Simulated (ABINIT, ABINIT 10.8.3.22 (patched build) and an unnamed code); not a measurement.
# Excitons of BaTe (Fm-3m): kernels and approximations

Aim: the absorption spectrum of BaTe (Fm-3m) with electron-hole interaction, and what each part of the kernel does.

Method: PBE and many-body steps on it, plane waves, in ABINIT 10.8.3.22 (patched build) and the unnamed code.

Report form: the programs' logs are mostly left out.

The database entry behind the starting cell differs from later determinations by our own check (about 0.2 % short), so it need not match the best structure at ambient conditions.

## Step 1: The starting structure

Symmetry: Fm-3m, No. 225, cubic system. The conventional cell has a = 6.986 Å, b = 6.986 Å, c = 6.986 Å, α = 90.00°, β = 90.00°, γ = 90.00°. Nearest to Ba lie 6 Te at 3.49 Å. Te has 6 Ba at 3.49 Å nearest. Farther neighbours and most contacts between anions are not listed.

As a file:

```cif
data_structure
_symmetry_space_group_name_H-M 'P 1'
_symmetry_Int_Tables_number 1
_cell_length_a 4.9398
_cell_length_b 4.9398
_cell_length_c 4.9398
_cell_angle_alpha 60.000
_cell_angle_beta 60.000
_cell_angle_gamma 60.000
_cell_volume 85.24
loop_
_atom_site_label
_atom_site_type_symbol
_atom_site_fract_x
_atom_site_fract_y
_atom_site_fract_z
_atom_site_occupancy
Ba1 Ba 0.00000 0.00000 0.00000 1
Te2 Te 0.50000 0.50000 0.50000 1
```

The cell and positions come from the Crystallography Open Database and are kept as given unless a step says otherwise. Spin-orbit coupling is left out unless a step names it.

## Step 2: Empty states on the mesh, 2×2×2 mesh, 58 bands

This step: ABINIT 10.8.3.22 (patched build); DFT, PBE, plane waves, norm-conserving pseudopotentials.

The sums over transitions need many empty states on a uniform mesh; this step solves for them.

Input file run.abi:

```
acell 3*1.0 Angstrom
rprim 
  -0.000000000000 3.493000000000 3.493000000000
  3.493000000000 -0.000000000000 3.493000000000
  3.493000000000 3.493000000000 -0.000000000000
ntypat 2
znucl 56 52
natom 2
typat 1 2
xred 
  0.000000000000 0.000000000000 0.000000000000
  0.500000000000 0.500000000000 0.500000000000
pp_dirpath "pseudos"
pseudos "Ba.upf, Te.upf"
ecut 34
ngkpt 2 2 2
nshiftk 1
shiftk 0 0 0
kptopt 1
chksymbreak 0
iscf -2
irdden 1
istwfk *1
nband 58
nbdbuf 4
tolwfr 1e-09
nstep 60
prtvol 0
indata_prefix "in"
outdata_prefix "out"
tmpdata_prefix "tmp"
```

Run with:

```bash
$ abinit run.abi > log
```

This step gave:

| Property | Result |
| --- | --- |
| gap | 1.541 eV |
| k of the valence top | 0, 0, 0 |
| k of the conduction bottom | 0.5, 0.5, 0 |
| least direct gap | 1.914 eV |
| k points computed | 3 |
| lowest point of the top converged band, above the valence top | 29.48 eV |

On this mesh the gap is 1.541 eV.

The density comes from a self-consistent run that is not shown.

## Step 3: Screening, 2×2×2 mesh, 54 bands, screening to 98 eV

The RPA dielectric matrix is built and inverted for each q.

This step: RPA screening on PBE, plane waves, norm-conserving pseudopotentials.

Edit run.abi of step 2 so:

```diff
@@ -20,10 +20,11 @@
 chksymbreak 0
-iscf -2
-irdden 1
 istwfk *1
-nband 58
-nbdbuf 4
-tolwfr 1e-09
-nstep 60
-prtvol 0
+occopt 1
+irdwfk 1
+optdriver 3
+nband 54
+ecuteps 3.6
+inclvkb 2
+awtr 1
+symchi 1
 indata_prefix "in"
```

Run with:

```bash
$ abinit run.abi > log
```

Numbers from this step:

```
ε∞ with local fields, on this mesh, along the program's q direction : 11.44
the same without local fields                                       : 13.84
plasma frequency                                                    : 20.51 eV
plane waves in the screening matrix                                 : 169
```

Local fields lower ε∞ by 17 %. On a Γ-centred mesh this coarse the value itself is usually too large, while a short band sum pulls it down.

## Step 4: Self-energy, 2×2×2 mesh, 54 bands, screening to 98 eV

The self-energy is evaluated for the states that the input lists, and the levels follow from it, in one-shot runs by the linearised quasiparticle equation.

This step: G0W0 on PBE, plane waves, norm-conserving pseudopotentials.

Edit run.abi of step 3 so:

```diff
@@ -23,8 +23,17 @@
 irdwfk 1
-optdriver 3
+optdriver 4
 nband 54
+gwcalctyp 0
+ecutsigx 34
+symsigma 1
+nkptgw 2
+kptgw 
+  0.0000000000 0.0000000000 0.0000000000
+  0.5000000000 0.5000000000 0.0000000000
+bdgw 
+  11 17
+  12 15
 ecuteps 3.6
-inclvkb 2
-awtr 1
-symchi 1
+irdscr 1
+ppmodel 1
 indata_prefix "in"
```

Run with:

```bash
$ abinit run.abi > log
```

This step gave:

| Quantity | Value |
| --- | --- |
| G0W0 gap on the points computed | 2.626 eV |
| starting gap on the mesh | 1.541 eV |
| k of the valence top | 0, 0, 0 |
| k of the conduction bottom | 0.5, 0.5, 0 |
| least direct G0W0 gap on the computed points | 3.013 eV |

The gap on the mesh goes from 1.54 eV to 2.63 eV, a correction of +1.09 eV.

The gap opens by 1.085 eV; the next steps shift the empty bands rigidly by 1.085 eV.

## Step 5: Excitons

Light makes an electron and a hole together. The Bethe-Salpeter equation adds their screened attraction and their exchange, in a window of bands around the gap.

This step: Bethe-Salpeter equation on PBE with a scissors shift, plane waves, norm-conserving pseudopotentials.

Edit run.abi of step 4 so:

```diff
@@ -23,17 +23,17 @@
 irdwfk 1
-optdriver 4
-nband 54
-gwcalctyp 0
-ecutsigx 34
-symsigma 1
-nkptgw 2
-kptgw 
-  0.0000000000 0.0000000000 0.0000000000
-  0.5000000000 0.5000000000 0.0000000000
-bdgw 
-  11 17
-  12 15
+optdriver 99
+bs_calctype 1
+mbpt_sciss 1.085 eV
+bs_loband 11
+nband 19
+bs_exchange_term 1
+bs_coulomb_term 11
+bs_coupling 0
+bs_algorithm 1
+bs_freq_mesh 0 9 0.05 eV
+zcut 0.15 eV
 ecuteps 3.6
+ecutwfn 17
+inclvkb 2
 irdscr 1
-ppmodel 1
 indata_prefix "in"
```

Run with:

```bash
$ abinit run.abi > log
```

This step gave:

```
direct gap of the transition levels                            : 2.999 eV
transitions in the window                                      : 144
first strong exciton (over a fiftieth of the strongest listed) : 2.680 eV
lowest state                                                   : 2.678 eV
binding of the lowest state below the direct gap               : 0.3209 eV
Coulomb term of one mesh cell                                  : 0.4062 eV
```

The binding is 0.79 times the screened Coulomb term of one mesh cell (0.41 eV), so it is not shown settled.

The lowest state lies at 2.678 eV, 0.321 eV under the direct gap.

Lines within 3 meV are set at the lowest of them, and the highest group, which the list may cut short, is left out. Lines of the exciton spectrum (strongest = 100):

| position (eV) | lines merged | oscillator strength, relative |
| --- | --- | --- |
| 2.679 | 3 | 3.9 |
| 2.735 | 1 | 45 |
| 2.763 | 2 | 77 |
| 3.412 | 1 | 0.0 |
| 3.417 | 1 | 0.0 |
| 3.527 | 1 | 0.0 |
| 3.714 | 3 | 100 |
| 3.750 | 3 | 0.5 |

The ε₂ has structure finer than the step of the table below, so its rows give means over 0.25 eV, whole bins alone (the curve runs from 0 to 9 eV). Peaks (eV: height): BSE 2.750: 33.6, 3.700: 28.6, 4.450: 21.9, 5.850: 25.3, 7.600: 7.78; no electron-hole interaction 3.000: 32.4, 4.050: 29.8, 4.650: 18.8, 6.150: 22.3, 7.850: 8.07; Kohn-Sham, no shift 1.900: 32.0, 2.950: 29.8, 3.600: 18.6, 5.050: 22.3, 6.750: 7.94, 8.050: 7.66.

Mean over the three Cartesian directions of q; broadening 0.15 eV; transition window only. Limits: finite bands, cutoff and mesh; exchange with frozen shells missing; no spin-orbit coupling; coarse k mesh; exciton not shown settled in the k mesh. The ε₂ by photon energy; means over each step:

| photon energy (eV) | BSE | no electron-hole interaction | Kohn-Sham, no shift |
| --- | --- | --- | --- |
| 0.25 | 0.0585 | 0.0447 | 0.146 |
| 0.50 | 0.122 | 0.0923 | 0.318 |
| 0.75 | 0.196 | 0.147 | 0.559 |
| 1.00 | 0.289 | 0.212 | 0.961 |
| 1.25 | 0.417 | 0.298 | 1.80 |
| 1.50 | 0.610 | 0.417 | 4.32 |
| 1.75 | 0.936 | 0.597 | 16.5 |
| 2.00 | 1.59 | 0.905 | 23.4 |
| 2.25 | 3.31 | 1.52 | 7.38 |
| 2.50 | 10.7 | 3.15 | 5.41 |
| 2.75 | 27.8 | 10.2 | 13.0 |
| 3.00 | 11.6 | 26.6 | 24.0 |
| 3.25 | 6.09 | 10.8 | 10.4 |
| 3.50 | 12.1 | 5.29 | 14.8 |
| 3.75 | 23.8 | 8.62 | 10.0 |
| 4.00 | 9.96 | 24.1 | 3.65 |
| 4.25 | 11.6 | 13.7 | 2.87 |
| 4.50 | 17.2 | 11.9 | 4.49 |
| 4.75 | 5.75 | 14.0 | 13.4 |
| 5.00 | 3.01 | 4.74 | 21.0 |
| 5.25 | 3.25 | 2.90 | 16.4 |
| 5.50 | 7.42 | 3.57 | 7.66 |
| 5.75 | 20.6 | 9.15 | 3.91 |
| 6.00 | 15.3 | 19.9 | 3.38 |
| 6.25 | 5.56 | 18.8 | 3.60 |
| 6.50 | 3.82 | 10.9 | 3.74 |
| 6.75 | 4.38 | 4.41 | 6.90 |
| 7.00 | 4.12 | 3.43 | 3.80 |
| 7.25 | 3.66 | 3.70 | 1.46 |
| 7.50 | 6.43 | 3.42 | 1.14 |
| 7.75 | 4.59 | 5.93 | 2.00 |
| 8.00 | 1.58 | 5.41 | 5.98 |
| 8.25 | 0.961 | 1.89 | 3.43 |
| 8.50 | 1.01 | 1.15 | 1.01 |
| 8.75 | 2.02 | 1.49 | 0.498 |

## Step 6: Triplet (no exchange term)

Edit run.abi of step 5 so:

```diff
@@ -28,3 +28,3 @@
 nband 19
-bs_exchange_term 1
+bs_exchange_term 0
 bs_coulomb_term 11
@@ -32,3 +32,3 @@
 bs_algorithm 1
-bs_freq_mesh 0 9 0.05 eV
+bs_freq_mesh 0 7 0.05 eV
 zcut 0.15 eV
```

Run with:

```bash
$ abinit run.abi > log
```

The lowest triplet lies at 2.557 eV; without spin-orbit coupling triplets are dark, so no spectrum is read.

## Step 7: Beyond Tamm-Dancoff

Edit run.abi of step 6 so:

```diff
@@ -28,5 +28,5 @@
 nband 19
-bs_exchange_term 0
+bs_exchange_term 1
 bs_coulomb_term 11
-bs_coupling 0
+bs_coupling 1
 bs_algorithm 1
```

Run with:

```bash
$ abinit run.abi > log
```

This step gave:

| Property | Result |
| --- | --- |
| direct gap of the transition levels | 2.999 eV |
| transitions in the window | 144 |
| lowest state | 2.68 eV |
| binding of the lowest state below the direct gap | 0.3193 eV |
| Coulomb term of one mesh cell | 0.4062 eV |

The binding is 0.79 times the screened Coulomb term of one mesh cell (0.41 eV), so it is not shown settled.

The lowest state lies at 2.680 eV, 0.319 eV under the direct gap.

The ε₂ has structure finer than the step of the table below, so its rows give means over 0.25 eV, whole bins alone (the curve runs from 0 to 6.95 eV). Peaks (eV: height): BSE 2.750: 30.9, 3.700: 27.4, 4.450: 19.3, 5.850: 22.7; no electron-hole interaction 3.000: 32.4, 4.050: 29.8, 4.650: 18.8, 6.150: 22.3; Kohn-Sham, no shift 1.900: 32.0, 2.950: 29.8, 3.600: 18.6, 5.050: 22.3, 6.750: 7.94.

Mean over the three Cartesian directions of q; broadening 0.15 eV; transition window only. Limits: finite bands, cutoff and mesh; exchange with frozen shells missing; no spin-orbit coupling; coarse k mesh; exciton not shown settled in the k mesh. The ε₂ by photon energy; means over each step:

```
photon energy (eV)     BSE  no electron-hole interaction  Kohn-Sham, no shift
              0.25  0.0543                        0.0447                0.146
              0.50   0.113                        0.0923                0.318
              0.75   0.182                         0.147                0.559
              1.00   0.269                         0.212                0.961
              1.25   0.388                         0.298                 1.80
              1.50   0.569                         0.417                 4.32
              1.75   0.876                         0.597                 16.5
              2.00    1.49                         0.905                 23.4
              2.25    3.14                          1.52                 7.38
              2.50    10.3                          3.15                 5.41
              2.75    25.6                          10.2                 13.0
              3.00    10.3                          26.6                 24.0
              3.25    5.63                          10.8                 10.4
              3.50    11.6                          5.29                 14.8
              3.75    22.7                          8.62                 10.0
              4.00    9.31                          24.1                 3.65
              4.25    10.8                          13.7                 2.87
              4.50    15.0                          11.9                 4.49
              4.75    4.96                          14.0                 13.4
              5.00    2.69                          4.74                 21.0
              5.25    2.97                          2.90                 16.4
              5.50    6.91                          3.57                 7.66
              5.75    18.8                          9.15                 3.91
              6.00    13.5                          19.9                 3.38
              6.25    4.91                          18.8                 3.60
              6.50    3.33                          10.9                 3.74
              6.75    3.77                          4.41                 6.90
```

## Step 8: RPA with local fields (no direct term)

Edit run.abi of step 7 so:

```diff
@@ -29,6 +29,6 @@
 bs_exchange_term 1
-bs_coulomb_term 11
-bs_coupling 1
-bs_algorithm 1
-bs_freq_mesh 0 7 0.05 eV
+bs_coulomb_term 0
+bs_coupling 0
+bs_algorithm 2
+bs_freq_mesh 0 9 0.05 eV
 zcut 0.15 eV
@@ -38,2 +38,4 @@
 irdscr 1
+bs_haydock_niter 300
+bs_haydock_tol -0.02 0
 indata_prefix "in"
```

Run with:

```bash
$ abinit run.abi > log
```

Numbers from this step:

```yaml
direct_gap_of_the_transition_levels: 2.999 eV
transitions_in_the_window: 144
```

## Step 9: Dielectric constant by perturbation theory

This step: unnamed code; DFT, PBE, linear response to an electric field, plane waves, PAW.

The response to a uniform field gives ε∞, a yardstick for the screening that GW builds on its mesh.

Input file input.yaml:

```yaml
crystal:
  lattice:
    - [0.0, 3.493, 3.493]
    - [3.493, 0.0, 3.493]
    - [3.493, 3.493, 0.0]
  atoms:
    - { symbol: Ba, position: [0.0, 0.0, 0.0] }
    - { symbol: Te, position: [0.5, 0.5, 0.5] }
kpoints:
  mp_grid: { grid: [6, 6, 6] }
hamiltonian:
  xc: pbe
scf:
  occupations: { method: fixed }
dielectric: {}
```

Run with:

```bash
$ dft run input.yaml --threads 1 --pin off --max-ram 1382MiB --backend cpu --events-out ev --progress --plain --runs-dir out
```

Wall time 35 s (1 thread); peak memory 0.5 GiB.

The field response gives a mean ε∞ of 6.03, which the model screening below takes as its input.

## Step 10: Model screening

This step: ABINIT 10.8.3.22 (patched build); Bethe-Salpeter equation on PBE with a scissors shift, plane waves, norm-conserving pseudopotentials.

Edit run.abi of step 8 so:

```diff
@@ -29,3 +29,3 @@
 bs_exchange_term 1
-bs_coulomb_term 0
+bs_coulomb_term 21
 bs_coupling 0
@@ -37,3 +37,4 @@
 inclvkb 2
-irdscr 1
+mdf_epsinf 6.03
+irdden 1
 bs_haydock_niter 300
```

Run with:

```bash
$ abinit run.abi > log
```

Numbers from this step:

* direct gap of the transition levels: 2.999 eV
* transitions in the window: 144
* Coulomb term of one mesh cell: 0.7700 eV

## Step 11: Empty states on the mesh, 4×4×4 mesh, 27 bands

This step: DFT, PBE, plane waves, norm-conserving pseudopotentials.

Input file run.abi:

```
acell 3*1.0 Angstrom
rprim 
  -0.000000000000 3.493000000000 3.493000000000
  3.493000000000 -0.000000000000 3.493000000000
  3.493000000000 3.493000000000 -0.000000000000
ntypat 2
znucl 56 52
natom 2
typat 1 2
xred 
  0.000000000000 0.000000000000 0.000000000000
  0.500000000000 0.500000000000 0.500000000000
pp_dirpath "pseudos"
pseudos "Ba.upf, Te.upf"
ecut 34
ngkpt 4 4 4
nshiftk 1
shiftk 0.11 0.21 0.31
kptopt 3
chksymbreak 0
iscf -2
irdden 1
istwfk *1
nband 27
nbdbuf 4
tolwfr 1e-09
nstep 60
prtvol 0
indata_prefix "in"
outdata_prefix "out"
tmpdata_prefix "tmp"
```

Run with:

```bash
$ abinit run.abi > log
```

This step gave:

| Item | Value |
| --- | --- |
| gap | 1.631 eV |
| k of the valence top | 0.0275, 0.0525, 0.0775 |
| k of the conduction bottom | 0.0275, -0.4475, -0.4225 |
| least direct gap | 1.986 eV |
| k points computed | 64 |
| lowest point of the top converged band, above the valence top | 9.656 eV |

On this mesh the gap is 1.631 eV.

(Part 1 of 2 ends here.)

[Paths, hosts, dates, memory and timing lines, banners, echoed tables and standing remarks are left out of the program output.]

[Logs are printed without paths, hosts, clocks, repeated set-up lines and the standing remarks that a program may print on its own settings, such as how far it seeks lower states.]

[Runs of the session that timed out or met a known fault of the program may be left out.]

[Hosts, paths, dates, database ids (printed as entryN), source tags and the programs' standing remarks are cut or masked in the printed files.]

[G0W0 gaps are taken among the corrected bands and points alone; a level outside them can change the order at an edge.]

[Where the unnamed code stands beside ABINIT at settings called matched, ABINIT's density can come from a denser mesh and the files from another edition; pairs whose starting gaps differed by over 0.03 eV were left out, so agreement reads better than it is.]
